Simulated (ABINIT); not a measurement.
## Li3OBr (Pm-3m): G0W0 in ABINIT against the exchange cutoff

How does the gap of Li3OBr (Pm-3m) converge in the exchange cutoff?

Main program and level: ABINIT 10.8.3; LDA and many-body steps on it, plane waves.

## Step 1: The structure

It takes space group Pm-3m (No. 221, cubic). Conventional cell: a = 3.949 Å, b = 3.949 Å, c = 3.949 Å, α = 90.00°, β = 90.00°, γ = 90.00°. Nearest to Li lie 2 O at 1.97 Å and 8 Li at 2.79 Å and 4 Br at 2.79 Å. Nearest to Br lie 12 Li at 2.79 Å. O has 6 Li at 1.97 Å nearest. Farther neighbours and most contacts between anions are not listed.

The cell and positions are those that the Materials Project relaxed with its own functionals (PBE, PBE+U or r2SCAN), kept fixed.

## Step 2: Screening, 2×2×2 mesh, 36 bands, screening to 106.1 eV

This step: ABINIT 10.8.3; RPA screening on LDA, plane waves, norm-conserving pseudopotentials.

The RPA dielectric matrix is built and inverted for each q.

Contents of run.abi:

```
acell 3*1.0 Angstrom
rprim 
  3.948643000000 0.000000000000 0.000000000000
  0.000000000000 3.948643000000 0.000000000000
  0.000000000000 0.000000000000 3.948643000000
ntypat 3
znucl 3 35 8
natom 5
typat 1 1 1 2 3
xred 
  0.500000000000 0.000000000000 0.000000000000
  0.000000000000 0.000000000000 0.500000000000
  0.000000000000 0.500000000000 0.000000000000
  0.500000000000 0.500000000000 0.500000000000
  0.000000000000 0.000000000000 0.000000000000
pp_dirpath "pseudos"
pseudos "Li.upf, Br.upf, O.upf"
ecut 36
ngkpt 2 2 2
nshiftk 1
shiftk 0 0 0
kptopt 1
chksymbreak 0
istwfk *1
occopt 1
irdwfk 1
optdriver 3
nband 36
ecuteps 3.9
inclvkb 2
awtr 1
symchi 1
indata_prefix "in"
outdata_prefix "out"
tmpdata_prefix "tmp"
```

Started as:

```sh
OMP_NUM_THREADS=1 mpirun -n 4 abinit run.abi > log
```

Output:

```text
.Version 10.8.3 of ABINIT. v10.8.2 released Aug 2026.

 Symmetries : space group Pm -3 m (#221); Bravais cP (primitive cubic)
[... echo of the input left out ...]
== DATASET  1 ==================================================================
-   mpi_nproc: 4, omp_nthreads: 1 (-1 if OMP is not activated)

--- !DatasetInfo
iteration_state: {dtset: 1, }
dimensions: {natom: 5, nkpt: 4, mband: 36, nsppol: 1, nspinor: 1, nspden: 1, mpw: 4337, }
cutoff_energies: {ecut:  36.0, pawecutdg:  -1.0, }
electrons: {nelect:   2.20000000E+01, charge:   0.00000000E+00, occopt:   1.00000000E+00, tsmear:   1.00000000E-02, }

 SCREENING: Calculation of the susceptibility and dielectric matrices

 Based on a program developped by R.W. Godby, V. Olevano, G. Onida, and L. Reining.
 Incorporated in ABINIT by V. Olevano, G.-M. Rignanese, and M. Torrent.
.Using double precision arithmetic ; gwpc =  8

[... cell and pseudopotentials left out ...]
--------------------------------------------------------------------------------

 ==== K-mesh for the wavefunctions ====
 Number of points in the irreducible wedge :     4
[... list of points left out ...]
 Together with 48 symmetry operations and time-reversal symmetry
 yields     8 points in the full Brillouin Zone.

 ==== Q-mesh for the screening function ====
 Number of points in the irreducible wedge :     4
[... list of points left out ...]
 Together with 48 symmetry operations and time-reversal symmetry
 yields     8 points in the full Brillouin Zone.

 setmesh: FFT mesh size selected  =    27x   27x   27
          total number of points  =        19683

 vcoul_init : cutoff-mode = AUXILIARY_FUNCTION
 q-points for optical limit:   1
     1)      0.000010    0.000020    0.000030

- screening: taking advantage of time-reversal symmetry
- Maximum band index for partially occupied states nbvw = 11
- Remaining bands to be divided among processors   nbcw = 25
- Number of bands treated by each node ~6

 Number of electrons calculated from density =   22.0000; Expected =   22.0000
 average of density, n =  0.052952
 r_s =    1.6520
 omega_plasma =   22.1971 [eV]

 calculating chi0 at frequencies [eV] :
  1    0.000000E+00    0.000000E+00
  2    0.000000E+00    2.219713E+01

--------------------------------------------------------------------------------
  q-point number  1        q = ( 0.000000, 0.000000, 0.000000) [r.l.u.]
--------------------------------------------------------------------------------
[... chi0 elements left out ...]
 For q-point:  0.000010 0.000020 0.000030
  dielectric constant =   4.4699
  dielectric constant without local fields =   5.0096

  Average fulfillment of the sum rule on Im[epsilon] for q-point    1 :     35.42  [%]
[... wings left out ...]
  q-point number  2        q = ( 0.500000, 0.000000, 0.000000) [r.l.u.]
--------------------------------------------------------------------------------
[... chi0 elements left out ...]
  Average fulfillment of the sum rule on Im[epsilon] for q-point    2 :     48.63  [%]

 [... 2 further q-points ...]
```

It took 6 s on 4 MPI ranks of Arm Neoverse N1, shared host; peak memory 0.24 GiB.

Numbers from this step:

```
ε∞ with local fields, on this mesh, along the program's q direction : 4.470
the same without local fields                                       : 5.010
plasma frequency                                                    : 22.20 eV
plane waves in the screening matrix                                 : 171
```

Local fields lower ε∞ by 11 %. On a Γ-centred mesh this coarse the value itself is usually too large, while a short band sum pulls it down.

## Step 3: 3.6 Ha

This step: G0W0 on LDA, plane waves, norm-conserving pseudopotentials.

Edit run.abi of step 2 so:

```diff
@@ -26,8 +26,17 @@
 irdwfk 1
-optdriver 3
+optdriver 4
 nband 36
+gwcalctyp 0
+ecutsigx 3.6
+symsigma 1
+nkptgw 2
+kptgw 
+  0.5000000000 0.5000000000 0.0000000000
+  0.0000000000 0.0000000000 0.0000000000
+bdgw 
+  10 13
+  9 14
 ecuteps 3.9
-inclvkb 2
-awtr 1
-symchi 1
+irdscr 1
+ppmodel 1
 indata_prefix "in"
```

Output:

```text
.Version 10.8.3 of ABINIT. v10.8.2 released Aug 2026.

 Symmetries : space group Pm -3 m (#221); Bravais cP (primitive cubic)
[... echo of the input left out ...]
== DATASET  1 ==================================================================
-   mpi_nproc: 4, omp_nthreads: 1 (-1 if OMP is not activated)

--- !DatasetInfo
iteration_state: {dtset: 1, }
dimensions: {natom: 5, nkpt: 4, mband: 36, nsppol: 1, nspinor: 1, nspden: 1, mpw: 4337, }
cutoff_energies: {ecut:  36.0, pawecutdg:  -1.0, }
electrons: {nelect:   2.20000000E+01, charge:   0.00000000E+00, occopt:   1.00000000E+00, tsmear:   1.00000000E-02, }

 SIGMA: Calculation of the GW corrections

 Based on a program developped by R.W. Godby, V. Olevano, G. Onida, and L. Reining.
 Incorporated in ABINIT by V. Olevano, G.-M. Rignanese, and M. Torrent.
.Using double precision arithmetic ; gwpc =  8

[... cell and pseudopotentials left out ...]
--------------------------------------------------------------------------------

 ==== K-mesh for the wavefunctions ====
 Number of points in the irreducible wedge :     4
[... list of points left out ...]
 Together with 48 symmetry operations and time-reversal symmetry
 yields     8 points in the full Brillouin Zone.

 ==== Q-mesh for screening function ====
 Number of points in the irreducible wedge :     4
[... list of points left out ...]
 Together with 48 symmetry operations and time-reversal symmetry
 yields     8 points in the full Brillouin Zone.

 vcoul_init : cutoff-mode = AUXILIARY_FUNCTION
 q-points for optical limit:   1
     1)      0.000010    0.000020    0.000030
 setmesh: FFT mesh size selected  =    27x   27x   27
          total number of points  =        19683

 Number of electrons calculated from density =   22.0000; Expected =   22.0000
 average of density, n =  0.052952
 r_s =    1.6520
 omega_plasma =   22.1971 [eV]

 === KS Band Gaps ===
  >>>> For spin  1
   Minimum direct gap =   4.2527 [eV], located at k-point      :   0.5000  0.5000  0.0000
   Fundamental gap    =   4.2527 [eV], Top of valence bands at :   0.5000  0.5000  0.0000
                                       Bottom of conduction at :   0.5000  0.5000  0.0000
 SIGMA fundamental parameters:
 PLASMON POLE MODEL  1
 number of plane-waves for SigmaX                  147
 number of plane-waves for SigmaC and W            147
 number of plane-waves for wavefunctions          4337
 number of bands                                    36
 number of independent spin polarizations            1
 number of spinorial components                      1
 number of k-points in IBZ                           4
 number of q-points in IBZ                           4
 number of symmetry operations                      48
 number of k-points in BZ                            8
 number of q-points in BZ                            8
 number of frequencies for dSigma/dE                 9
 frequency step for dSigma/dE [eV]                0.25
 number of omega for Sigma on real axis              0
 max omega for Sigma on real axis  [eV]           0.00
 zcut for avoiding poles [eV]                     0.10

 EPSILON^-1 parameters (SCR file):
 dimension of the eps^-1 matrix on file            171
 dimension of the eps^-1 matrix used               147
 number of plane-waves for wavefunctions          4337
 number of bands                                    36
 number of q-points in IBZ                           4
 number of frequencies                               2
 number of real frequencies                          1
 number of imag frequencies                          1

 matrix elements of self-energy operator (all in [eV])

 Perturbative Calculation

--- !SelfEnergy_ee
iteration_state: {dtset: 1, }
kpoint     : [   0.500,    0.500,    0.000, ]
spin       : 1
KS_gap     :    4.253
QP_gap     :    4.674
Delta_QP_KS:    0.421
data: !SigmaeeData |
     Band     E0 <VxcDFT>   SigX SigC(E0)      Z dSigC/dE  Sig(E)    E-E0       E
       10   1.879 -17.936 -20.922   4.511   0.772  -0.295 -16.759   1.177   3.056
       11   1.879 -17.936 -20.922   4.511   0.772  -0.295 -16.759   1.177   3.056
       12   6.132  -8.594  -3.480  -3.210   0.840  -0.191  -6.995   1.599   7.730
       13   7.831 -10.111  -4.435  -3.106   0.836  -0.197  -7.963   2.148   9.979

--- !SelfEnergy_ee
iteration_state: {dtset: 1, }
kpoint     : [   0.000,    0.000,    0.000, ]
spin       : 1
KS_gap     :    4.876
QP_gap     :    6.124
Delta_QP_KS:    1.247
data: !SigmaeeData |
     Band     E0 <VxcDFT>   SigX SigC(E0)      Z dSigC/dE  Sig(E)    E-E0       E
        9   1.464 -16.850 -20.049   4.248   0.778  -0.285 -16.034   0.816   2.281
       10   1.464 -16.850 -20.049   4.248   0.778  -0.285 -16.034   0.816   2.281
       11   1.464 -16.850 -20.049   4.248   0.778  -0.285 -16.034   0.816   2.281
       12   6.340 -10.237  -4.508  -3.251   0.833  -0.201  -8.174   2.064   8.404
       13   8.012  -8.680  -3.501  -3.196   0.838  -0.193  -7.018   1.662   9.674
       14   8.012  -8.680  -3.501  -3.196   0.838  -0.193  -7.018   1.662   9.674

== END DATASET(S) ==============================================================
================================================================================

 -outvars: echo values of variables after computation  --------
           etotal      0.0000000000E+00
            nband          36
             nkpt           4
          spgroup         221
 [... the other variables as echoed above ...]

 Calculation completed.
```

It took 4.9 s on 4 MPI ranks; peak memory 0.23 GiB; 19 s of CPU time.

This step gave:

| Item | Value |
| --- | --- |
| G0W0 gap on the points computed | 4.674 eV |
| starting gap on the mesh | 4.253 eV |
| k of the valence top | 0.5, 0.5, 0 |
| k of the conduction bottom | 0.5, 0.5, 0 |
| Z at the valence top | 0.772 |
| Z at the conduction bottom | 0.84 |
| least direct G0W0 gap on the computed points | 4.674 eV |

## Step 4: 7.2 Ha

Edit run.abi of step 3 so:

```diff
@@ -29,3 +29,3 @@
 gwcalctyp 0
-ecutsigx 3.6
+ecutsigx 7.2
 symsigma 1
```

Output:

```text
.Version 10.8.3 of ABINIT. v10.8.2 released Aug 2026.

 Symmetries : space group Pm -3 m (#221); Bravais cP (primitive cubic)
[... echo of the input left out ...]
== DATASET  1 ==================================================================
-   mpi_nproc: 4, omp_nthreads: 1 (-1 if OMP is not activated)

--- !DatasetInfo
iteration_state: {dtset: 1, }
dimensions: {natom: 5, nkpt: 4, mband: 36, nsppol: 1, nspinor: 1, nspden: 1, mpw: 4337, }
cutoff_energies: {ecut:  36.0, pawecutdg:  -1.0, }
electrons: {nelect:   2.20000000E+01, charge:   0.00000000E+00, occopt:   1.00000000E+00, tsmear:   1.00000000E-02, }

 SIGMA: Calculation of the GW corrections

 Based on a program developped by R.W. Godby, V. Olevano, G. Onida, and L. Reining.
 Incorporated in ABINIT by V. Olevano, G.-M. Rignanese, and M. Torrent.
.Using double precision arithmetic ; gwpc =  8

[... cell and pseudopotentials left out ...]
--------------------------------------------------------------------------------

 ==== K-mesh for the wavefunctions ====
 Number of points in the irreducible wedge :     4
[... list of points left out ...]
 Together with 48 symmetry operations and time-reversal symmetry
 yields     8 points in the full Brillouin Zone.

 ==== Q-mesh for screening function ====
 Number of points in the irreducible wedge :     4
[... list of points left out ...]
 Together with 48 symmetry operations and time-reversal symmetry
 yields     8 points in the full Brillouin Zone.

 vcoul_init : cutoff-mode = AUXILIARY_FUNCTION
 q-points for optical limit:   1
     1)      0.000010    0.000020    0.000030
 setmesh: FFT mesh size selected  =    30x   30x   30
          total number of points  =        27000

 Number of electrons calculated from density =   22.0000; Expected =   22.0000
[...]
number of omega for Sigma on real axis              0
 max omega for Sigma on real axis  [eV]           0.00
 zcut for avoiding poles [eV]                     0.10

 EPSILON^-1 parameters (SCR file):
 dimension of the eps^-1 matrix on file            171
 dimension of the eps^-1 matrix used               171
 number of plane-waves for wavefunctions          4337
 number of bands                                    36
 number of q-points in IBZ                           4
 number of frequencies                               2
 number of real frequencies                          1
 number of imag frequencies                          1

 matrix elements of self-energy operator (all in [eV])

 Perturbative Calculation

--- !SelfEnergy_ee
iteration_state: {dtset: 1, }
kpoint     : [   0.500,    0.500,    0.000, ]
spin       : 1
KS_gap     :    4.253
QP_gap     :    5.546
Delta_QP_KS:    1.294
data: !SigmaeeData |
     Band     E0 <VxcDFT>   SigX SigC(E0)      Z dSigC/dE  Sig(E)    E-E0       E
       10   1.879 -17.936 -22.163   4.545   0.771  -0.298 -17.692   0.245   2.124
       11   1.879 -17.936 -22.163   4.545   0.771  -0.298 -17.692   0.245   2.124
       12   6.132  -8.594  -3.555  -3.207   0.840  -0.191  -7.055   1.538   7.670
[...]
--- !SelfEnergy_ee
iteration_state: {dtset: 1, }
kpoint     : [   0.000,    0.000,    0.000, ]
spin       : 1
KS_gap     :    4.876
QP_gap     :    6.487
Delta_QP_KS:    1.611
data: !SigmaeeData |
     Band     E0 <VxcDFT>   SigX SigC(E0)      Z dSigC/dE  Sig(E)    E-E0       E
[...]
13   8.012  -8.680  -3.648  -3.194   0.838  -0.193  -7.139   1.541   9.553
       14   8.012  -8.680  -3.648  -3.194   0.838  -0.193  -7.139   1.541   9.553

== END DATASET(S) ==============================================================
================================================================================

 -outvars: echo values of variables after computation  --------
           etotal      0.0000000000E+00
            nband          36
             nkpt           4
          spgroup         221
 [... the other variables as echoed above ...]

 Calculation completed.
```

Elapsed: 5.1 s, on 4 MPI ranks; peak memory 0.23 GiB.

This step gave:

- G0W0 gap on the points computed: 5.546 eV
- starting gap on the mesh: 4.253 eV
- k of the valence top: 0.5, 0.5, 0
- k of the conduction bottom: 0.5, 0.5, 0
- Z at the valence top: 0.771
- Z at the conduction bottom: 0.84
- least direct G0W0 gap on the computed points: 5.546 eV

(Part 1 of 2 ends here.)

[Paths, hosts, dates, memory and timing lines, banners, echoed tables and standing remarks are left out of the program output.]

[Logs are printed without paths, hosts, clocks, repeated set-up lines and the standing remarks that a program may print on its own settings, such as how far it seeks lower states.]

[Runs of the session that timed out or met a known fault of the program may be left out.]

[Hosts, paths, dates, database ids (printed as entryN), source tags and the programs' standing remarks are cut or masked in the printed files.]

[G0W0 gaps are taken among the corrected bands and points alone; a level outside them can change the order at an edge.]

[Where the unnamed code stands beside ABINIT at settings called matched, ABINIT's density can come from a denser mesh and the files from another edition; pairs whose starting gaps differed by over 0.03 eV were left out, so agreement reads better than it is.]
